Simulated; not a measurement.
# CsO with a Cs vacancy: unfolded bands, part 2 of 2

How much of the parent's band structure survives the defect in CsO with a Cs vacancy? Spin–orbit coupling is left out of the bands unless a step names it.

DFT, PBEsol, plane-wave PAW, default files, scalar-relativistic.

So far. Step 2 (The host crystal): Forces of up to 1.03 eV/Å remain, so this geometry is not at rest at this level. At -1.8 GPa the cell is away from the equilibrium volume of this level: left free, it would shrink.

## (4) Unfolding onto the small cell (continued)

This run's widths, added to any smearing of the DOS itself: Gaussian 0.6 eV, Lorentzian 0.05 eV plus 0.08 an eV of depth. Table of intensity by binding energy, zero at the Fermi level; values in % of the maximum within 13 eV:

```tsv
binding energy (eV)	21.2 eV	150 eV	600 eV	1486.7 eV	9251.7 eV
-1	0.686	1.18	0.660	0.422	0.404
0	24.0	57.5	12.2	2.33	0.630
1	7.61	17.6	4.21	1.16	0.652
2	1.59	2.74	1.39	0.866	0.795
3	6.81	14.9	4.24	1.61	1.16
4	26.1	60.7	14.4	3.86	1.98
5	13.7	32.8	12.9	5.48	3.36
6	10.2	17.1	10.7	6.77	5.61
7	19.3	6.81	19.6	19.0	18.9
8	92.1	22.6	92.1	92.3	92.3
9	72.1	20.0	72.1	71.6	71.5
10	13.8	5.08	14.9	14.2	14.1
11	4.31	3.18	6.24	5.20	4.90
12	-	4.43	5.96	3.92	3.15
13	-	11.9	12.7	6.48	3.59
14	-	37.3	37.6	17.2	7.16
15	-	16.0	16.5	7.91	4.05
16	-	5.48	6.19	3.41	2.79
17	-	3.75	4.68	2.90	3.21
18	-	4.21	5.60	3.69	4.73
19	-	7.13	9.63	6.45	8.73
20	-	17.4	23.4	15.6	21.2
21	-	32.8	47.3	33.5	50.0
22	-	25.6	39.1	28.9	45.4
23	-	10.4	15.6	11.4	17.5
```

Maxima picked by a test of local sharpness, so broad peaks and shoulders can be missing; peaks within 0.45 eV of a curve's cut are left out. Valence peaks, by row:

```tsv
photon energy (eV)	binding energy (eV)	height (% of the maximum within 13 eV)	main shell	its share (%)
21.2	8.3	100	Cs 5p	97.56
21.2	5.4	16.66	O 2p	82.31
21.2	3.8	27.99	O 2p	95.49
21.2	0.35	41.65	O 2p	99.06
150	21.25	33.57	O 2s	60.44
150	14.1	38	O 2s	92.23
150	8.4	25.42	Cs 5p	67.8
150	5.35	40.99	O 2p	81.45
150	3.8	65.54	O 2p	98.53
150	0.35	100	O 2p	99.67
600	21.3	50.01	Cs 5s	57.1
600	14.1	38.21	O 2s	94.51
600	8.3	100	Cs 5p	96.64
600	5.4	17.09	O 2s	42.45
600	3.8	15.24	O 2p	85.57
600	0.35	20.85	O 2p	96.51
1487	21.4	36.44	Cs 5s	74.47
1487	14.1	17.51	O 2s	90.56
1487	8.3	100	Cs 5p	98.74
1487	5.5	7.488	Cs 5p	42.46
9252	21.45	56.47	Cs 5s	94.06
9252	14.1	7.255	O 2s	71.99
9252	8.3	100	Cs 5p	99.27
```

The intensity has structure finer than the step of the table below, so its rows give means over 1 eV, whole bins alone (the curve runs from -23.9 to 1.43 eV). Peaks (eV: height): O K -5.4: 29.8, -3.8: 55.9, -0.4: 98.4; O K, E along x -3.7: 85.7, -0.4: 172; O K, E along y -5.4: 79.3; O K, E along z -3.8: 78.1, -0.4: 122.

Shapes are the site's partial DOS without matrix elements, which overweights lines from ligand s bands. Table of intensity by emission energy less the core level's binding energy, zero at the Fermi level; means over each step; values in % of the unpolarised maximum:

```tsv
emission energy less the core level's binding energy (eV)	O K	O K, E along x	O K, E along y	O K, E along z
-23	0.507	0.0925	1.34	0.0901
-22	1.12	0.180	3.00	0.176
-21	1.45	0.195	3.96	0.196
-20	0.883	0.117	2.41	0.117
-19	0.411	0.0863	1.06	0.0864
-18	0.277	0.0828	0.666	0.0835
-17	0.272	0.0897	0.635	0.0912
-16	0.390	0.104	0.960	0.107
-15	0.981	0.127	2.68	0.141
-14	1.90	0.162	5.34	0.188
-13	0.839	0.210	2.09	0.216
-12	0.506	0.303	0.915	0.298
-11	0.602	0.528	0.775	0.503
-10	1.36	1.50	1.22	1.37
-9	4.56	5.44	3.49	4.75
-8	4.03	3.95	4.00	4.13
-7	2.68	1.63	4.54	1.85
-6	12.1	2.41	31.0	2.94
-5	23.5	8.94	46.7	14.8
-4	44.3	63.0	6.24	63.5
-3	14.8	24.1	1.91	18.5
-2	2.95	4.10	0.885	3.84
-1	20.6	27.8	0.768	33.2
0	46.3	76.2	0.765	60.5
```

Sums over each group's atoms; left-over states aren't shared out by site. Site centres, by row:

```tsv
group	element	shell	occupied states	centre of occupied part (eV)	centre up to the window's top (eV)
Cs	Cs	5s	13.26	-21.43	-21.43
Cs	Cs	6s	1.944	-13.69	-0.1134
Cs	Cs	5p	39.43	-8.437	-8.437
Cs	Cs	6p	2.084	-4.007	-2.938
O	O	2s	14.68	-16.73	-15.53
O	O	2p	38.24	-3.809	-2.833
```

Shapes are the site's partial DOS without matrix elements, which overweights lines from ligand s bands. Emission peaks, by row:

```tsv
line	energy (eV)	height (%)
O K	-8.7	5.48
O K	-5.35	29.91
O K	-3.75	56.06
O K	-0.35	100
O K, E along x	-3.7	86.28
O K, E along x	-0.35	176
O K, E along y	-14.1	6.162
O K, E along y	-5.35	79.4
O K, E along z	-3.8	78.28
O K, E along z	-0.35	122.3
```

The spectra weight each projected shell by its atomic cross section (Dirac–Hartree–Slater) and angular factor, for linear light with the analyser at 30° from the polarisation. Broadening, on top of any smearing of the DOS itself: a Gaussian of 0.6 eV and a Lorentzian of 0.05 eV plus 0.08 times the binding energy (full widths), Fermi edge at 77 K. Curves are cut 10 eV under the photon energy, above any shell that the free atom's threshold puts out of reach, or at the lower edge of the window: 11.2 eV at 21.2 eV, 23.9 eV at 150 eV, 23.9 eV at 600 eV, 23.9 eV at 1486.7 eV and 23.9 eV at 9251.7 eV. Dipole terms alone, which is rough above 3 keV; no background, satellites or final-state effects.

Share of each shell in the spectrum's area (%), by photon energy:

```tsv
shell	21.2 eV	150 eV	600 eV	1486.7 eV	9251.7 eV
Cs 5s	0.0	7.7	17.5	22.1	40.3
Cs 5p	69.6	8.2	41.4	57.0	53.4
O 2s	0.0	33.6	31.6	18.7	5.7
O 2p	30.4	50.5	9.3	1.9	0.1
```

The largest force component on a free atom is 0.011 eV/Å, so the atoms are at rest for these settings too. At the Fermi level the DOS is 9.00 states/eV a cell, and on the broadened curves O 2p holds 94 % of the total there.

## (5) Outcome

```json
{
  "least gap of the main run, on its meshes and path": "under 0.05 eV or none",
  "weight of the stored levels near the edges (6 eV each way at most) held by levels of under half a state": "65 %, in 30.6 levels a point",
  "strongest listed peak within 13 eV of the zero, at 1486.7 eV": "8.3 eV binding, mostly Cs 5p",
  "strongest listed peak within 13 eV of the zero, at 21.2 eV": "8.3 eV binding, mostly Cs 5p"
}
```

In CsO with a Cs vacancy, 4 % of the unfolded weight of the stored levels near the edges (6 eV each way at most) lies in levels of weight 0.8 or more, which follow one band of the small cell, and 65 % in levels under 0.5 (counting the strongest levels, 40 or so a point); close or degenerate levels can share a band's weight without a visible splitting, and the cell has no clear gap on its mesh. At 21.2 eV the valence spectrum has its highest listed peaks within 10.8 eV at 0.3 eV (O 2p), 3.8 eV (O 2p) and 8.3 eV (Cs 5p). At 1486.7 eV the valence spectrum has its highest listed peak within 13 eV at 8.3 eV (Cs 5p). The shell named is the one with most of the intensity, cross sections included, not always the one with most states there. The state is magnetic, reached from one typed start; no other magnetic start was tried. The k-mesh is coarse for a metal, so the DOS at the Fermi level and fine peaks carry mesh artefacts. Spin–orbit coupling is left out, which matters for the heavy atoms here. Point labels of the unfolded spectra are those of the small cell's ideal zone; band tables of other cells use their own zones, and a strained cell shifts the points a little. One cell of 15 atoms and one direction of each star were sampled; over many such cells the split levels would merge into broadened bands.

Measured cost of the runs behind these results (cutoff 420 eV), all on 2 threads of Arm Neoverse V2, shared host:

| run | level | formula | atoms | k-mesh | wall time |
| --- | --- | --- | --- | --- | --- |
| SCF | PBEsol | CsO | 4 | 6×6×6 | 2.8 s |
| relaxation of atoms | PBEsol, spin-polarised | Cs7O8 | 15 | 4×4×2 | 7.1 min |
| SCF, states at listed k-points and DOS | PBEsol, spin-polarised | Cs7O8 | 15 | 4×4×2 | 5.1 min |

[Logs are printed without paths, hosts, clocks, repeated set-up lines and the standing remarks that a program may print on its own settings, such as how far it seeks lower states.]

[Hosts, paths, dates, database ids (printed as entryN), source tags and the programs' standing remarks are cut or masked in the printed files.]

[Maps of the electrostatic potential energy from the program leave out the sawtooth potential of an applied field or a dipole correction, so their vacuum need not be flat; work functions include it.]
